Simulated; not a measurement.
**P_Zn (+2) in a 72-atom cell of ZnO (P6_3mc)**

Aim: the structure, spin and electronic states of P_Zn in ZnO (P6_3mc) with charge +2. The model is a cell of 72 host atoms with 1 Zn taken out and 1 P put in.

Program: an electronic-structure code. Level of theory: plane-wave PAW DFT, r2SCAN; relaxation and single points of a defect supercell at fixed charge in a uniform background. Results are calculated unless marked as measured.

### 1. Set-up

The cell holds 72 atoms: 35 Zn, 36 O and 1 P. Its edges and angles: a = 9.705 Å, b = 9.705 Å, c = 10.424 Å, α = 90.0°, β = 90.0°, γ = 120.0°. It derives from ZnO (space group P6_3mc). Nearest the centre at fractional (0.444, 0.556, 0.500): P38 at 0.00 Å, O11 at 1.97 Å, O43 at 1.97 Å, O35 at 1.97 Å, O40 at 1.98 Å, Zn9 at 3.21 Å, Zn41 at 3.21 Å, Zn13 at 3.21 Å. The cell carries charge +2.

Screening for the image-charge correction: ε∞ = (5.30, 5.30, 5.34), ε0 = (10.07, 10.07, 10.93), from a response run on this crystal (DFPT, PBEsol) at that run's own cell.

The cell's shortest repeat is 9.7 Å.

The total moment is held at 1 μB.

### 2. Relaxation, r2SCAN

Each atom starts 0.05 Å or so off its site in a random direction: a symmetric start keeps its symmetry, and would miss off-centre moves and Jahn–Teller distortions. Forces are taken at one point at (¼, ¼, ¼). The cell holds 2 electrons fewer than the neutral one, with a uniform background that keeps it neutral on the whole. The electron count is odd, so at least one spin is unpaired; this run locks the moment at 1 μB.

The input, qp2_M1.relax/input.yaml:

```yaml
crystal:
  lattice:
    - [9.70468648, 0.0, 0.0]
    - [-4.85234324, 8.40450503, 0.0]
    - [0.0, 0.0, 10.424417]
  atoms:
    - { symbol: Zn, position: [0.22222222, 0.11111111, 0.25020876] }
    - { symbol: Zn, position: [0.11111111, 0.22222222, 0.00020876] }
    - { symbol: O, position: [0.22222222, 0.11111111, 0.43994624] }
    - { symbol: O, position: [0.11111111, 0.22222222, 0.18994624] }
    - { symbol: Zn, position: [0.22222222, 0.11111111, 0.75020876] }
    - { symbol: Zn, position: [0.11111111, 0.22222222, 0.50020876] }
    - { symbol: O, position: [0.22222222, 0.11111111, 0.93994624] }
    - { symbol: O, position: [0.11111111, 0.22222222, 0.68994624] }
    - { symbol: Zn, position: [0.22222222, 0.44444444, 0.25020876] }
    - { symbol: Zn, position: [0.11111111, 0.55555556, 0.00020876] }
    - { symbol: O, position: [0.22222222, 0.44444444, 0.43994624] }
    - { symbol: O, position: [0.11111111, 0.55555556, 0.18994624] }
    - { symbol: Zn, position: [0.22222222, 0.44444444, 0.75020876] }
    - { symbol: Zn, position: [0.11111111, 0.55555556, 0.50020876] }
    - { symbol: O, position: [0.22222222, 0.44444444, 0.93994624] }
    - { symbol: O, position: [0.11111111, 0.55555556, 0.68994624] }
    - { symbol: Zn, position: [0.22222222, 0.77777778, 0.25020876] }
    - { symbol: Zn, position: [0.11111111, 0.88888889, 0.00020876] }
    - { symbol: O, position: [0.22222222, 0.77777778, 0.43994624] }
    - { symbol: O, position: [0.11111111, 0.88888889, 0.18994624] }
    - { symbol: Zn, position: [0.22222222, 0.77777778, 0.75020876] }
    - { symbol: Zn, position: [0.11111111, 0.88888889, 0.50020876] }
    - { symbol: O, position: [0.22222222, 0.77777778, 0.93994624] }
    - { symbol: O, position: [0.11111111, 0.88888889, 0.68994624] }
    - { symbol: Zn, position: [0.55555556, 0.11111111, 0.25020876] }
    - { symbol: Zn, position: [0.44444444, 0.22222222, 0.00020876] }
    - { symbol: O, position: [0.55555556, 0.11111111, 0.43994624] }
    - { symbol: O, position: [0.44444444, 0.22222222, 0.18994624] }
    - { symbol: Zn, position: [0.55555556, 0.11111111, 0.75020876] }
    - { symbol: Zn, position: [0.44444444, 0.22222222, 0.50020876] }
    - { symbol: O, position: [0.55555556, 0.11111111, 0.93994624] }
    - { symbol: O, position: [0.44444444, 0.22222222, 0.68994624] }
    - { symbol: Zn, position: [0.55555556, 0.44444444, 0.25020876] }
    - { symbol: Zn, position: [0.44444444, 0.55555556, 0.00020876] }
    - { symbol: O, position: [0.55555556, 0.44444444, 0.43994624] }
    - { symbol: O, position: [0.44444444, 0.55555556, 0.18994624] }
    - { symbol: Zn, position: [0.55555556, 0.44444444, 0.75020876] }
    - { symbol: P, position: [0.44444444, 0.55555556, 0.50020876] }
    - { symbol: O, position: [0.55555556, 0.44444444, 0.93994624] }
    - { symbol: O, position: [0.44444444, 0.55555556, 0.68994624] }
    - { symbol: Zn, position: [0.55555556, 0.77777778, 0.25020876] }
    - { symbol: Zn, position: [0.44444444, 0.88888889, 0.00020876] }
    - { symbol: O, position: [0.55555556, 0.77777778, 0.43994624] }
    - { symbol: O, position: [0.44444444, 0.88888889, 0.18994624] }
    - { symbol: Zn, position: [0.55555556, 0.77777778, 0.75020876] }
    - { symbol: Zn, position: [0.44444444, 0.88888889, 0.50020876] }
    - { symbol: O, position: [0.55555556, 0.77777778, 0.93994624] }
    - { symbol: O, position: [0.44444444, 0.88888889, 0.68994624] }
    - { symbol: Zn, position: [0.88888889, 0.11111111, 0.25020876] }
    - { symbol: Zn, position: [0.77777778, 0.22222222, 0.00020876] }
    - { symbol: O, position: [0.88888889, 0.11111111, 0.43994624] }
    - { symbol: O, position: [0.77777778, 0.22222222, 0.18994624] }
    - { symbol: Zn, position: [0.88888889, 0.11111111, 0.75020876] }
    - { symbol: Zn, position: [0.77777778, 0.22222222, 0.50020876] }
    - { symbol: O, position: [0.88888889, 0.11111111, 0.93994624] }
    - { symbol: O, position: [0.77777778, 0.22222222, 0.68994624] }
    - { symbol: Zn, position: [0.88888889, 0.44444444, 0.25020876] }
    - { symbol: Zn, position: [0.77777778, 0.55555556, 0.00020876] }
    - { symbol: O, position: [0.88888889, 0.44444444, 0.43994624] }
    - { symbol: O, position: [0.77777778, 0.55555556, 0.18994624] }
    - { symbol: Zn, position: [0.88888889, 0.44444444, 0.75020876] }
    - { symbol: Zn, position: [0.77777778, 0.55555556, 0.50020876] }
    - { symbol: O, position: [0.88888889, 0.44444444, 0.93994624] }
    - { symbol: O, position: [0.77777778, 0.55555556, 0.68994624] }
    - { symbol: Zn, position: [0.88888889, 0.77777778, 0.25020876] }
    - { symbol: Zn, position: [0.77777778, 0.88888889, 0.00020876] }
    - { symbol: O, position: [0.88888889, 0.77777778, 0.43994624] }
    - { symbol: O, position: [0.77777778, 0.88888889, 0.18994624] }
    - { symbol: Zn, position: [0.88888889, 0.77777778, 0.75020876] }
    - { symbol: Zn, position: [0.77777778, 0.88888889, 0.50020876] }
    - { symbol: O, position: [0.88888889, 0.77777778, 0.93994624] }
    - { symbol: O, position: [0.77777778, 0.88888889, 0.68994624] }
  host:
    repeats: [3, 3, 2]
    atoms:
      - { symbol: Zn, position: [0.66666667, 0.33333333, 0.50041752] }
      - { symbol: Zn, position: [0.33333333, 0.66666667, 0.00041752] }
      - { symbol: O, position: [0.66666667, 0.33333333, 0.87989248] }
      - { symbol: O, position: [0.33333333, 0.66666667, 0.37989248] }
total_charge: 2
basis:
  ecutwfc: 500
  xc_grid: 2
hamiltonian:
  xc: r2scan
  pseudopotentials: { kind: paw, paw: { folder: soft_1 } }
kpoints:
  mp_grid: { grid: [1, 1, 1], shift: [0.25, 0.25, 0.25] }
magnetization:
  spin_polarized: true
  initial_magnetization: 1
  spin_locking: { lock_magnetization: hard }
scf:
  occupations: { method: fixed }
  max_iter: 60
output:
  forces: true
  charged_corrections:
    epsilon: [5.3, 5.3, 5.34]
    static_epsilon: [10.07, 10.07, 10.93]
    defect_position: [0.444444, 0.555556, 0.500209]
relax:
  f_tol: 0.02
  max_steps: 80
  random_displacement: { amplitude: 0.05, seed: 4730 }
checkpoint:
  write: "../qp2_M1.relax.run"
  compress: false
  write_wavefunctions: true
  write_every: 100000
```

Run with:

```console
dft run input.yaml --threads 4 --pin off --max-ram 15073MiB --backend cpu --events-out ev --progress --plain --runs-dir out
```

Numbers of over 12 decimals in the logs are rounded to 6 here.

Log:

```text
[... repeated set-up lines and file paths are left out, and long positions are rounded to six places ...]
Warning: This run holds its total moment fixed (magnetization.spin_locking.lock_magnetization: hard) and mixes its density by anderson or broyden (scf.mixing.algorithm, typed or taken by auto). [...]
Engine: dft, aarch64-unknown-linux-gnu
Pseudopotentials: kind: paw
Pseudopotential: Zn, paw, valence charge 12, recommended cutoff 500 eV (meta_gga), soft_1/Zn.paw
Pseudopotential: O, paw, valence charge 6, recommended cutoff 500 eV (meta_gga), soft_1/O.paw
Pseudopotential: P, paw, valence charge 5, recommended cutoff 500 eV (meta_gga), soft_1/P.paw
Functional definition: r2SCAN
  parameter k0 = 0.174
  parameter k1 = 0.065
  parameter a1 = 4.9479
  exchange = r2scan_x(k0 = k0, k1 = k1, a1 = a1)
  correlation = r2scan_c
Crystal: 72 atoms, lattice volume = 850.248 Å³
Basis set: ecut = 500 eV, 21561 PW (Γ), exchange–correlation on 144×144×160 points (8 copies of the dense FFT grid, shifted against one another)
Bands: 392, of which v1, the nominal top of the filled ones, is band 320 counted from 1 (319 counted from 0)
Symmetry: 1 space group operations
k-points: 1
Non-local potential: Zn, projectors of the file, l = 0: 2, l = 1: 2, l = 2: 3, l = 3: 1
Non-local potential: O, projectors of the file, l = 0: 2, l = 1: 2, l = 2: 1
Non-local potential: P, projectors of the file, l = 0: 2, l = 1: 2, l = 2: 1
PAW form: soft (Blöchl's): semilocal exchange-correlation on the pseudo side does not see the compensation charge
PAW frozen core: Zn, regenerated for the run's functional (the file was generated under x = pbe(κ = 0.804, μ = 0.219515), c = pbe(β = 0.066725))
PAW frozen core: O, regenerated for the run's functional (the file was generated under x = pbe(κ = 0.804, μ = 0.219515), c = pbe(β = 0.066725))
PAW frozen core: P, regenerated for the run's functional (the file was generated under x = pbe(κ = 0.804, μ = 0.219515), c = pbe(β = 0.066725))
PAW one-centre angular grid: Zn, 590 points (default); XC on 160 Gauss nodes
PAW one-centre angular grid: O, 302 points (default); XC on 160 Gauss nodes
PAW one-centre angular grid: P, 302 points (default); XC on 160 Gauss nodes
Initial density: superposition of atomic densities (chi_scale 0.1, normalization cell, long waves kept (reshape's long-wave potential 0.43 eV rms))
Starting moments: Σ|m| = 1 μB on 72 of 72 sites
Initial wavefunctions: pseudopotential atomic-orbital guess
Functional: x = r2scan, c = r2scan; τ floored in thin density (d = 2e-4 eV/Å³)
SCF iter   1: F=—  HF=-137696.629136 eV  |F-HF|=—  |Δ(HF+E_count)|=         —  Δρ=7.23e-2 (↑6.98e-2 ↓7.23e-2)  dr2=1.26e2  dr2_τ=4.72e-1  dr2_m=1.54e-2  M=1.000 μB ∫|m|=1.000 μB  β_m=1.20  ethr=3.10e-3  ⟨swp⟩=5.0  Hψ=3500  notcnv=0  defer=140
preconditioner: auto → Resta (q_TF=auto, 2.601 Å⁻¹)  ε∞=5.5  [insulator: Δε(μ)=0.715 eV  Ē_g=15.129 eV  n_scr=242 (ndim 8)  ℏωp=32.2 eV  f_vac=0.000  ε∞_Penn≈5.5]
spin=Collinear: Resta preconditioning applied to the charge; magnetization (m = ρ↑ − ρ↓) channel mixes plain (no charge-response kernel on spin).
SCF iter   2: F=—  HF=-137670.208474 eV  |F-HF|=—  |Δ(HF+E_count)|=    2.64e1  Δρ=3.77e-2 (↑3.74e-2 ↓3.77e-2)  dr2=4.06e1  dr2_τ=1.13e-1  dr2_m=9.89e-2  M=1.000 μB ∫|m|=1.073 μB  β_m=1.20  ethr=3.10e-3  ⟨swp⟩=3.0  Hψ=1435  notcnv=0  defer=138  κ⁻¹=1.0e0(r=1)
SCF iter   3: F=—  HF=-137662.631550 eV  |F-HF|=—  |Δ(HF+E_count)|=    7.58e0  Δρ=1.03e-2 (↑1.03e-2 ↓9.69e-3)  dr2=4.81e0  dr2_τ=2.91e-2  dr2_m=7.81e-2  M=1.000 μB ∫|m|=1.355 μB  β_m=1.20  ethr=3.10e-3  ⟨swp⟩=3.5  Hψ=1476  notcnv=0  defer=140  κ⁻¹=3.5e-2(r=2)
SCF iter   4: F=—  HF=-137661.809908 eV  |F-HF|=—  |Δ(HF+E_count)|=   8.22e-1  Δρ=6.58e-3 (↑6.56e-3 ↓6.58e-3)  dr2=1.52e0  dr2_τ=1.13e-2  dr2_m=3.43e-3  M=1.000 μB ∫|m|=1.199 μB  β_m=1.20  ethr=7.52e-4  ⟨swp⟩=3.0  Hψ=1470  notcnv=0  defer=141  κ⁻¹=1.3e-2(r=3)
SCF iter   5: F=—  HF=-137662.195902 eV  |F-HF|=—  |Δ(HF+E_count)|=   3.86e-1  Δρ=4.48e-3 (↑4.30e-3 ↓4.48e-3)  dr2=3.79e-1  dr2_τ=3.16e-3  dr2_m=2.33e-3  M=1.000 μB ∫|m|=1.180 μB  β_m=1.20  ethr=2.38e-4  ⟨swp⟩=3.0  Hψ=1466  notcnv=0  defer=141  κ⁻¹=1.7e-3(r=4)
SCF iter   6: F=—  HF=-137662.403234 eV  |F-HF|=—  |Δ(HF+E_count)|=   2.07e-1  Δρ=2.19e-3 (↑2.19e-3 ↓1.96e-3)  dr2=9.07e-2  dr2_τ=6.13e-4  dr2_m=2.26e-3  M=1.000 μB ∫|m|=1.203 μB  β_m=1.20  ethr=5.92e-5  ⟨swp⟩=3.0  Hψ=1260  notcnv=0  defer=141  κ⁻¹=1.1e-3(r=5)
SCF iter   7: F=—  HF=-137662.389328 eV  |F-HF|=—  |Δ(HF+E_count)|=   1.39e-2  Δρ=9.58e-4 (↑9.57e-4 ↓9.58e-4)  dr2=2.06e-2  dr2_τ=2.48e-4  dr2_m=1.69e-4  M=1.000 μB ∫|m|=1.206 μB  β_m=1.20  ethr=1.42e-5  ⟨swp⟩=3.0  Hψ=1262  notcnv=0  defer=141  κ⁻¹=6.9e-5(r=6)
SCF iter   8: F=—  HF=-137662.375662 eV  |F-HF|=—  |Δ(HF+E_count)|=   1.37e-2  Δρ=5.76e-4 (↑5.76e-4 ↓5.64e-4)  dr2=7.00e-3  dr2_τ=1.05e-4  dr2_m=2.79e-5  M=1.000 μB ∫|m|=1.205 μB  β_m=1.20  ethr=3.23e-6  ⟨swp⟩=2.0  Hψ=1245  notcnv=0  defer=141  κ⁻¹=2.7e-5(r=7)
SCF iter   9: F=—  HF=-137662.380501 eV  |F-HF|=—  |Δ(HF+E_count)|=   4.84e-3  Δρ=3.42e-4 (↑3.42e-4 ↓3.37e-4)  dr2=1.85e-3  dr2_τ=2.00e-5  dr2_m=2.01e-5  M=1.000 μB ∫|m|=1.207 μB  β_m=1.20  ethr=1.10e-6  ⟨swp⟩=2.0  Hψ=1427  notcnv=0  defer=141  κ⁻¹=6.3e-6(r=8)
[...]
relax step   9: F+E_penalty+E_count = -137667.88886092 eV  Δ(F+E_penalty+E_count) = -1.116e-4 eV  max|allowed force component| = 1.870e-2 eV/Å  Δτ_max = 0.0017 Å  (7 SCF iters, accepted)
NSCF: frozen V_eff on 1 k-points
the band table was solved once a step of the walk had ended and its energy, with any forces and stress, was formed, with the checks that follow a solve (3063 applications of the Hamiltonian). They found nothing against the state; [...]
iter 1 solved again at ethr=1.62e-12 eV; its pass at ethr=3.10e-3 eV (dr2=1.03e-8 eV) is discarded
SCF iter   1: F=—  HF=-137667.888861 eV  |F-HF|=—  |Δ(HF+E_count)|=         —  Δρ=7.56e-7 (↑6.21e-7 ↓7.56e-7)  dr2=1.05e-8  dr2_τ=1.37e-10  dr2_m=3.95e-10  M=1.000 μB ∫|m|=1.041 μB  β_m=1.20  ethr=1.62e-12  ⟨swp⟩=2.0  Hψ=2803  notcnv=0
SCF iter   2: F=-137667.888861 eV  HF=-137667.888861 eV  |F-HF|=2.01e-9  |Δ(HF+E_count)|=   2.88e-9  Δρ=4.40e-7 (↑4.40e-7 ↓4.33e-7)  dr2=5.36e-9  dr2_τ=5.60e-11  dr2_m=1.40e-11  M=1.000 μB ∫|m|=1.041 μB  ethr=1.62e-12  ⟨swp⟩=2.0  Hψ=1431  notcnv=0
SCF 10 converged in 2 iterations: F = -137667.888861 eV  dr2 = 5.36e-9
NSCF: frozen V_eff on 1 k-points
the band table was solved once a step of the walk had ended and its energy, with any forces and stress, was formed, with the checks that follow a solve (2222 applications of the Hamiltonian). They found nothing against the state; [...]
SCF converged after 2 iterations
Stability not checked: this state was not tested for a lower state beside it, because the mixer in use, unlike msr1, does not test its closes by its own steps (another_mixer; see scf.mixing.algorithm and scf.lower_state_search)
Magnetization: 1.0000 μB (320.0000 up, 319.0000 down)
Absolute magnetization: 1.0593 μB (∫|ρ↑−ρ↓|, with the PAW one-centre terms)
Spin contamination: 0.0002 ħ² per cell (⟨S²⟩ above its minimum at these occupations)
Per-site moments (μB) at R_I (Å): [(0.00149029, 0.804331), (0.00170347, 0.809409), (0.010950, 0.796212), [... 69 left out ...]
Free energy (F): -137667.888861 eV
Harris-Foulkes:  -137667.888861 eV  (|F-HF|=2.01e-9)
Internal energy: -137667.888861 eV  (E = F + TS)
E sigma→0 (E₀):  -137667.888861 eV
Fermi energy:    9.375478 (↑ 9.375478, ↓ 6.794558) eV
--- Per-component energies (eV) ---
  E_band       = 784.333215
  E_kinetic    = 11252.869300
  E_local      = -78768.107311  (includes V_loc(G=0)·N_el)
  E_nonlocal   = 30986.936097
  E_hartree    = 29741.042445
  E_xc         = -5029.450956
  E_vxc        = -5481.660596  (∫ρ·V_xc dr)
  E_paw        = -73639.485617  (= ΣΔE_a)
  E_vpaw       = -17010.904381  (= ΣTr[D̂ρ^β])
  E_aug_tail   = 0.011523  (compensation charges beyond the density's cutoff)
  E_vtau       = 323.105250  (kinetic-family band-sum trace: ∫τ·v_τ [+ j·A + Jᵃ·Aᵃ] dr)
  E_ewald      = -52204.072030
  E_core_change = -7.632313  (= ΣΔE_core)
  E_smearing   = -0.000000  (= −TS)
  E_closure    = -0.000000  (closes the sum)
  E_deformation_potential = 28.277279  (in the stress; not in F)
  Σ components = -137667.888861   (vs F -137667.888861, Δ=0.00e0)
--- Forces (eV/Å), atoms counted from 1 ---
  atom   1  Zn    -0.00047657     0.00094230     0.00143636
  atom   2  Zn    -0.00050981     0.00036093     0.00016069
  [... 6 atoms left out ...]
  atom   9  Zn    -0.00161078    -0.00128815    -0.00065080
  [... 1 atom left out ...]
  atom  11  O     -0.00434980    -0.00132896     0.00331917
  [... 1 atom left out ...]
  atom  13  Zn     0.00250085     0.00231126    -0.00118609
  [... 19 atoms left out ...]
  atom  33  Zn     0.00238535    -0.00149053    -0.00469487
  [... 1 atom left out ...]
  atom  35  O      0.00746332    -0.00386784     0.00737147
  [... 2 atoms left out ...]
  atom  38  P     -0.00307992     0.00209576    -0.01846638
  [... 1 atom left out ...]
  atom  40  O      0.00031101    -0.00186956     0.01525977
  atom  41  Zn     0.00001601     0.00144578    -0.00308033
  [... 1 atom left out ...]
  atom  43  O     -0.00045005     0.00429043     0.00394851
  [... 1 atom left out ...]
  atom  45  Zn    -0.00029515    -0.00025767    -0.00065914
  [... 27 atoms left out ...]
  max |Σ_I F_I| component: 1.69e-2 eV/Å
--- Charged-cell corrections in eV (Makov–Payne, q = +2.000 e, ε = [10.070, 10.070, 10.930]) ---
  F (periodic)     = -137667.888861  (uncorrected; the corrections below are reported, never added to it)
  E_corr1          = +0.837245  (monopole, q²α_M/2ε̄L, of the cell on which ε is isotropic)
  F Makov-Payne    = -137667.051616  (F + E_corr1; no measured alignment; for a localised charge, not one spread in a band: unchecked)
  no potential alignment in this run, which stands beside a crystal: run the host's input off dft write-host-input, and read the two finished runs by dft place-levels (neither reads a slab, a wire or a sheet, whose cell leaves a vacuum)
--- Band table (eV) ---
  k-point 0 ↑: bands = ["-16.1377", "-13.8227", "-13.8193", "-13.7869", [... 384 left out ...] "17.4501", "17.5692", "17.6535", "17.7795"]
  k-point 0 ↓: bands = ["-16.1204", "-13.8035", "-13.7995", "-13.7695", [... 384 left out ...] "17.4828", "17.6029", "17.6852", "17.8128"]
--- Relaxed structure (9 steps of the walk, 9 accepted, 0 SCFs on fresh bases) ---
  F+E_penalty+E_count = -137667.88886092 eV   max|allowed force component| = 1.870e-2 eV/Å
  atoms:
    - { symbol: Zn, position: [0.221835, 0.108956, 0.247008] }
    - { symbol: Zn, position: [0.110733, 0.220586, 0.000612] }
    [... 6 atoms left out ...]
    - { symbol: Zn, position: [0.223787, 0.444433, 0.238503] }
    [... 1 atom left out ...]
    - { symbol: O, position: [0.269010, 0.467173, 0.452206] }
    [... 1 atom left out ...]
    - { symbol: Zn, position: [0.208844, 0.436944, 0.752432] }
    [... 19 atoms left out ...]
    - { symbol: Zn, position: [0.555376, 0.444496, 0.238893] }
    [... 1 atom left out ...]
    - { symbol: O, position: [0.532920, 0.467006, 0.452342] }
    [... 2 atoms left out ...]
    - { symbol: P, position: [0.444806, 0.555013, 0.502016] }
    [... 1 atom left out ...]
    - { symbol: O, position: [0.444650, 0.555076, 0.652295] }
    - { symbol: Zn, position: [0.555433, 0.776227, 0.238763] }
    [... 1 atom left out ...]
    - { symbol: O, position: [0.532598, 0.730825, 0.452156] }
    [... 1 atom left out ...]
    - { symbol: Zn, position: [0.562870, 0.791101, 0.752605] }
    [... 27 atoms left out ...]
```

Run time: 12 min. Hardware: 4 threads of Arm Neoverse V1, shared host; peak memory 5 GiB; 47 min of CPU time.

The steps of the relaxation:

| step | energy less that of the first step (eV) | largest force component (eV/Å) |
| --- | --- | --- |
| 1 | 0.0000 | 3.1861 |
| 2 | -1.6744 | 2.7828 |
| 3 | -3.8143 | 2.2763 |
| 4 | -5.2201 | 1.5991 |
| 5 | -5.3179 | 3.7969 |
| 6 | -5.4853 | 0.5675 |
| 7 | -5.5034 | 0.0485 |
| 8 | -5.5041 | 0.0330 |
| 9 | -5.5042 | 0.0187 |

The atoms that moved most (Å, from the sites as typed, ahead of the random displacement, the mean shift of all atoms taken out):

```
atom      dx      dy      dz  length
 O43  -0.001  -0.391   0.132   0.412
 O11   0.338   0.195   0.132   0.412
 O35  -0.335   0.194   0.133   0.409
 O40  -0.001   0.000  -0.388   0.388
Zn37   0.101  -0.060   0.031   0.122
Zn45   0.001   0.116   0.029   0.120
Zn13  -0.099  -0.059   0.027   0.119
 Zn9   0.010   0.004  -0.118   0.118
```

The largest force component ends at 0.0187 eV/Å, within the tolerance of 0.02 eV/Å. The energy fell by 5.50 eV, counted from the randomly displaced start.

Neighbours of P38 at the end:

```csv
atom,distance (Å)
O11,1.566
O43,1.566
O40,1.567
O35,1.568
O36,3.276
Zn13,3.278
Zn45,3.280
Zn37,3.282
Zn30,3.308
Zn62,3.311
Zn6,3.312
Zn46,3.312
Zn14,3.313
Zn33,3.313
Zn41,3.315
Zn70,3.315
```

Among the atoms that came to bonding distance: O11–P38 1.57 Å (from 1.97); O35–P38 1.57 Å (from 1.97); O40–P38 1.57 Å (from 1.98).

[end of part 1 of 2]

[Logs are printed without paths, hosts, clocks, repeated set-up lines and the standing remarks that a program may print on its own settings, such as how far it seeks lower states.]

[Hosts, paths, dates, database ids (printed as entryN), source tags and the programs' standing remarks are cut or masked in the printed files.]

[A defect's name tells the site on which it was built; relaxed atoms can leave that site.]

[For some hosts the program warned that the k-mesh of the response run may be too coarse for force constants and the static dielectric constant; such warnings are not shown here.]
